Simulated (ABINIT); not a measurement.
## Quasiparticle gap of CaF2 (Fluorite) in ABINIT

Aim: the G0W0 gap of CaF2 (Fluorite) on PBE, step by step.

Calculated with ABINIT 10.8.3; PBE and many-body steps on it, plane waves.

Most raw output is cut from this account.

## (1) Set-up

The structure is cubic, space group Fm-3m (No. 225). The conventional cell has a = 5.462 Å, b = 5.462 Å, c = 5.462 Å, α = 90.00°, β = 90.00°, γ = 90.00°. Nearest to Ca lie 8 F at 2.37 Å. Nearest to F lie 4 Ca at 2.37 Å. Farther neighbours and most contacts between anions are not listed.

The cell and positions come from the Crystallography Open Database and are kept as given unless a step says otherwise.

## (2) Ground state

This step: ABINIT 10.8.3; DFT, PBE, plane waves, norm-conserving pseudopotentials.

The ground-state density comes first.

run.abi

```
acell 3*1.0 Angstrom
rprim 
  0.000000000000 2.731000000000 2.731000000000
  2.731000000000 0.000000000000 2.731000000000
  2.731000000000 2.731000000000 -0.000000000000
ntypat 2
znucl 20 9
natom 3
typat 1 2 2
xred 
  0.000000000000 0.000000000000 0.000000000000
  0.250000000000 0.250000000000 0.250000000000
  0.750000000000 0.750000000000 0.750000000000
pp_dirpath "pseudos"
pseudos "Ca.upf, F.upf"
ecut 36
ngkpt 6 6 6
nshiftk 1
shiftk 0 0 0
kptopt 1
chksymbreak 0
nband 17
occopt 1
tolvrs 1e-10
nstep 60
prtwf 0
optforces 0
optstress 0
indata_prefix "in"
outdata_prefix "out"
tmpdata_prefix "tmp"
```

Started as:

```sh
$ OMP_NUM_THREADS=1 mpirun -n 4 abinit run.abi > log
```

It took 7.6 s on 4 MPI ranks of Arm Neoverse V2, shared host; peak memory 0.29 GiB; 30 s of CPU time.

Numbers from this step:

```yaml
total_energy: -2402.3501 eV
gap: 7.332 eV
k_of_the_valence_top: 0.5, 0.5, 0
k_of_the_conduction_bottom: 0, 0, 0
least_direct_gap: 7.585 eV
```

The gap is indirect, with the least direct gap 0.25 eV higher.

## (3) Bands along the symmetry lines

Levels along a band path, at the cheap level, show where the edges lie and whether the meshes to come will hold them.

run.abi

```
acell 3*1.0 Angstrom
rprim 
  0.000000000000 2.731000000000 2.731000000000
  2.731000000000 0.000000000000 2.731000000000
  2.731000000000 2.731000000000 -0.000000000000
ntypat 2
znucl 20 9
natom 3
typat 1 2 2
xred 
  0.000000000000 0.000000000000 0.000000000000
  0.250000000000 0.250000000000 0.250000000000
  0.750000000000 0.750000000000 0.750000000000
pp_dirpath "pseudos"
pseudos "Ca.upf, F.upf"
ecut 36
iscf -2
irdden 1
kptopt 0
nkpt 50
kpt 
  0.00000000 0.00000000 0.00000000
  0.06250000 0.00000000 0.06250000
  0.12500000 0.00000000 0.12500000
  0.18750000 0.00000000 0.18750000
  0.25000000 0.00000000 0.25000000
  0.31250000 0.00000000 0.31250000
  0.37500000 0.00000000 0.37500000
  0.43750000 0.00000000 0.43750000
  0.50000000 0.00000000 0.50000000
  0.51562500 0.03125000 0.51562500
  0.53125000 0.06250000 0.53125000
  0.54687500 0.09375000 0.54687500
  0.56250000 0.12500000 0.56250000
  0.57812500 0.15625000 0.57812500
  0.59375000 0.18750000 0.59375000
  0.60937500 0.21875000 0.60937500
  0.62500000 0.25000000 0.62500000
  0.37500000 0.37500000 0.75000000
  0.32812500 0.32812500 0.65625000
  0.28125000 0.28125000 0.56250000
  0.23437500 0.23437500 0.46875000
  0.18750000 0.18750000 0.37500000
  0.14062500 0.14062500 0.28125000
  0.09375000 0.09375000 0.18750000
  0.04687500 0.04687500 0.09375000
  0.00000000 0.00000000 0.00000000
  0.06250000 0.06250000 0.06250000
  0.12500000 0.12500000 0.12500000
  0.18750000 0.18750000 0.18750000
  0.25000000 0.25000000 0.25000000
  0.31250000 0.31250000 0.31250000
  0.37500000 0.37500000 0.37500000
  0.43750000 0.43750000 0.43750000
  0.50000000 0.50000000 0.50000000
  0.50000000 0.46875000 0.53125000
  0.50000000 0.43750000 0.56250000
  0.50000000 0.40625000 0.59375000
  0.50000000 0.37500000 0.62500000
  0.50000000 0.34375000 0.65625000
  0.50000000 0.31250000 0.68750000
  0.50000000 0.28125000 0.71875000
  0.50000000 0.25000000 0.75000000
  0.50000000 0.21875000 0.71875000
  0.50000000 0.18750000 0.68750000
  0.50000000 0.15625000 0.65625000
  0.50000000 0.12500000 0.62500000
  0.50000000 0.09375000 0.59375000
  0.50000000 0.06250000 0.56250000
  0.50000000 0.03125000 0.53125000
  0.50000000 0.00000000 0.50000000
istwfk *1
nband 19
nbdbuf 2
tolwfr 1e-08
nstep 40
prtwf 0
prtvol 0
indata_prefix "in"
outdata_prefix "out"
tmpdata_prefix "tmp"
```

Wall time 11 s (4 MPI ranks); peak memory 0.28 GiB; 43 s of CPU time.

This step gave:

| Quantity | Value |
| --- | --- |
| gap | 7.332 eV |
| k of the valence top | 0.5, 0, 0.5 |
| k of the conduction bottom | 0, 0, 0 |
| least direct gap | 7.585 eV |

The gap is 7.332 eV, as in the run before at this level.

The electronic bands at the labelled points (eV, zero at the top of the highest filled band):

```
    point  band 9  band 10  band 11  band 12  band 13  band 14  band 15  band 16
        Γ   -2.09    -0.25    -0.25    -0.25     7.33     9.19     9.19    11.23
  halfway   -1.60    -1.13    -0.25    -0.25     8.63     9.51     9.61    10.51
        X   -1.64    -0.36    -0.36     0.00     8.14     9.54    10.10    10.88
  halfway   -1.60    -0.43    -0.38    -0.02     8.22     9.59    10.02    10.67
        U   -1.49    -0.64    -0.44    -0.10     8.40     9.73     9.83    10.36
jump to K   -1.49    -0.64    -0.44    -0.10     8.40     9.73     9.83    10.36
  halfway   -1.33    -1.17    -0.80    -0.22     8.82     9.29     9.58    10.57
        Γ   -2.09    -0.25    -0.25    -0.25     7.33     9.19     9.19    11.23
  halfway   -1.67    -0.81    -0.50    -0.50     8.63     9.30     9.30    10.85
        L   -1.28    -1.23    -0.83    -0.83     9.40     9.40     9.77    10.77
  halfway   -1.26    -0.96    -0.49    -0.42     8.75     9.58     9.88    10.33
        W   -1.03    -1.03    -0.27    -0.09     8.47     9.76     9.95     9.95
  halfway   -1.47    -0.56    -0.32    -0.04     8.29     9.64     9.95    10.48
        X   -1.64    -0.36    -0.36     0.00     8.14     9.54    10.10    10.88
```

## (4) Empty states on the mesh, 4×4×4 mesh, 112 bands

The sums over transitions need many empty states on a uniform mesh; this step solves for them.

run.abi

```
acell 3*1.0 Angstrom
rprim 
  0.000000000000 2.731000000000 2.731000000000
  2.731000000000 0.000000000000 2.731000000000
  2.731000000000 2.731000000000 -0.000000000000
ntypat 2
znucl 20 9
natom 3
typat 1 2 2
xred 
  0.000000000000 0.000000000000 0.000000000000
  0.250000000000 0.250000000000 0.250000000000
  0.750000000000 0.750000000000 0.750000000000
pp_dirpath "pseudos"
pseudos "Ca.upf, F.upf"
ecut 36
ngkpt 4 4 4
nshiftk 1
shiftk 0 0 0
kptopt 1
chksymbreak 0
irdden 1
istwfk *1
nband 112
prtvol 0
optdriver 6
gwr_task "HDIAGO"
paral_kgb 0
occopt 1
indata_prefix "in"
outdata_prefix "out"
tmpdata_prefix "tmp"
```

Elapsed: 31 s, on 4 MPI ranks; peak memory 2 GiB.

Numbers from this step:

```
gap                                                           : 7.332 eV
k of the valence top                                          : 0.5, 0.5, 0
k of the conduction bottom                                    : 0, 0, 0
least direct gap                                              : 7.585 eV
k points computed                                             : 8
lowest point of the top converged band, above the valence top : 93.0746 eV
```

On this mesh the gap is 7.332 eV.

## (5) Screening, 4×4×4 mesh, 104 bands, screening to 163.3 eV

The RPA dielectric matrix is built and inverted for each q.

This step: RPA screening on PBE, plane waves, norm-conserving pseudopotentials.

Edit run.abi of step 4 so:

```diff
@@ -21,10 +21,11 @@
 chksymbreak 0
-irdden 1
 istwfk *1
-nband 112
-prtvol 0
-optdriver 6
-gwr_task "HDIAGO"
-paral_kgb 0
 occopt 1
+irdwfk 1
+optdriver 3
+nband 104
+ecuteps 6
+inclvkb 2
+awtr 1
+symchi 1
 indata_prefix "in"
```

Run time: 18 s. Hardware: 4 MPI ranks; peak memory 0.73 GiB; 72 s of CPU time.

Numbers from this step:

| Item | Value |
| --- | --- |
| ε∞ with local fields, on this mesh, along the program's q direction | 2.180 |
| the same without local fields | 2.361 |
| plasma frequency | 28.50 eV |
| plane waves in the screening matrix | 181 |

Local fields lower ε∞ by 8 %. On a Γ-centred mesh this coarse the value itself is usually too large, while a short band sum pulls it down.

## (6) Self-energy, 4×4×4 mesh, 104 bands, screening to 163.3 eV

The self-energy is evaluated for the states that the input lists, and the levels follow from it, in one-shot runs by the linearised quasiparticle equation.

This step: G0W0 on PBE, plane waves, norm-conserving pseudopotentials.

Edit run.abi of step 5 so:

```diff
@@ -24,8 +24,17 @@
 irdwfk 1
-optdriver 3
+optdriver 4
 nband 104
+gwcalctyp 0
+ecutsigx 36
+symsigma 1
+nkptgw 2
+kptgw 
+  0.5000000000 0.5000000000 0.0000000000
+  0.0000000000 0.0000000000 0.0000000000
+bdgw 
+  10 14
+  10 15
 ecuteps 6
-inclvkb 2
-awtr 1
-symchi 1
+irdscr 1
+ppmodel 1
 indata_prefix "in"
```

Run time: 6.3 s. Hardware: 4 MPI ranks; peak memory 0.69 GiB.

This step gave:

```yaml
g0w0_gap_on_the_points_computed: 10.25 eV
starting_gap_on_the_mesh: 7.332 eV
k_of_the_valence_top: 0.5, 0.5, 0
k_of_the_conduction_bottom: 0, 0, 0
z_at_the_valence_top: 0.816
z_at_the_conduction_bottom: 0.891
least_direct_g0w0_gap_on_the_computed_points: 10.58 eV
```

The gap on the mesh goes from 7.33 eV to 10.25 eV, a correction of +2.92 eV.

Limits: finite bands, cutoff and mesh; coarse k mesh. v1 is the top filled band, c1 the lowest empty one. The levels before and after the correction (eV, zero at the valence-band top of each column):

```
           conduction bottom  valence top
Kohn-Sham               7.33         0.00
     G0W0              10.25         0.00
```

```
                       level  energy (eV)
Kohn-Sham  (0.5 0.5 0) v3-v2       -0.358
Kohn-Sham     (0.5 0.5 0) v1        0.000
Kohn-Sham     (0.5 0.5 0) c1        8.145
Kohn-Sham     (0.5 0.5 0) c2        9.541
Kohn-Sham            Γ v3-v1       -0.253
Kohn-Sham               Γ c1        7.332
Kohn-Sham            Γ c2-c3        9.190
     G0W0  (0.5 0.5 0) v3-v2       -0.412
     G0W0     (0.5 0.5 0) v1        0.000
     G0W0     (0.5 0.5 0) c1       12.503
     G0W0     (0.5 0.5 0) c2       14.757
     G0W0            Γ v3-v1       -0.324
     G0W0               Γ c1       10.254
     G0W0            Γ c2-c3       14.367
```

## (7) Where the time went

Times are wall times on 4 MPI ranks of Arm Neoverse V2, shared host, good to a factor of about two.

```
                          step   time  share  memory (GiB)
                  ground state  7.6 s   10 %          0.29
bands along the symmetry lines   11 s   15 %          0.28
      empty states on the mesh   31 s   42 %           2.0
                     screening   18 s   24 %          0.73
                   self-energy  6.3 s    9 %          0.69
```

## (8) Results

```
PBE gap              : 7.33 eV, indirect
G0W0 gap on the mesh : 10.25 eV
GW settings          : 4×4×4 mesh, 104 bands, screening to 163.3 eV, Godby-Needs plasmon pole
known limits         : not at the basis limit; coarse k mesh
```

In words: G0W0 moves the gap on the mesh from 7.33 eV to 10.25 eV (+2.92 eV), with Z of 0.82 and 0.89 at the edges. Local fields lower the RPA ε∞ on this mesh from 2.36 to 2.18; a Γ-centred mesh this coarse tends to raise both, most where the direct gap is narrow, while a short band sum lowers them. Only 2 of the mesh's irreducible points were corrected, so a valley elsewhere could overtake. The dearest step here is «empty states on the mesh». Bands and cutoff are finite, so the gap is not at the basis limit. The miss can reach some tenths of an eV and take either sign; the mesh is an error of its own. In the G0W0 run levels were corrected at 2 k points alone, so a gap called «on the mesh» is the least over those, and an edge elsewhere would be missed. The 4×4×4 mesh is coarse for this cell, which bears on the long-range parts of exchange and screening.

[Paths, hosts, dates, memory and timing lines, banners, echoed tables and standing remarks are left out of the program output.]

[Logs are printed without paths, hosts, clocks, repeated set-up lines and the standing remarks that a program may print on its own settings, such as how far it seeks lower states.]

[Runs of the session that timed out or met a known fault of the program may be left out.]

[Hosts, paths, dates, database ids (printed as entryN), source tags and the programs' standing remarks are cut or masked in the printed files.]

[G0W0 gaps are taken among the corrected bands and points alone; a level outside them can change the order at an edge.]

[Where the unnamed code stands beside ABINIT at settings called matched, ABINIT's density can come from a denser mesh and the files from another edition; pairs whose starting gaps differed by over 0.03 eV were left out, so agreement reads better than it is.]
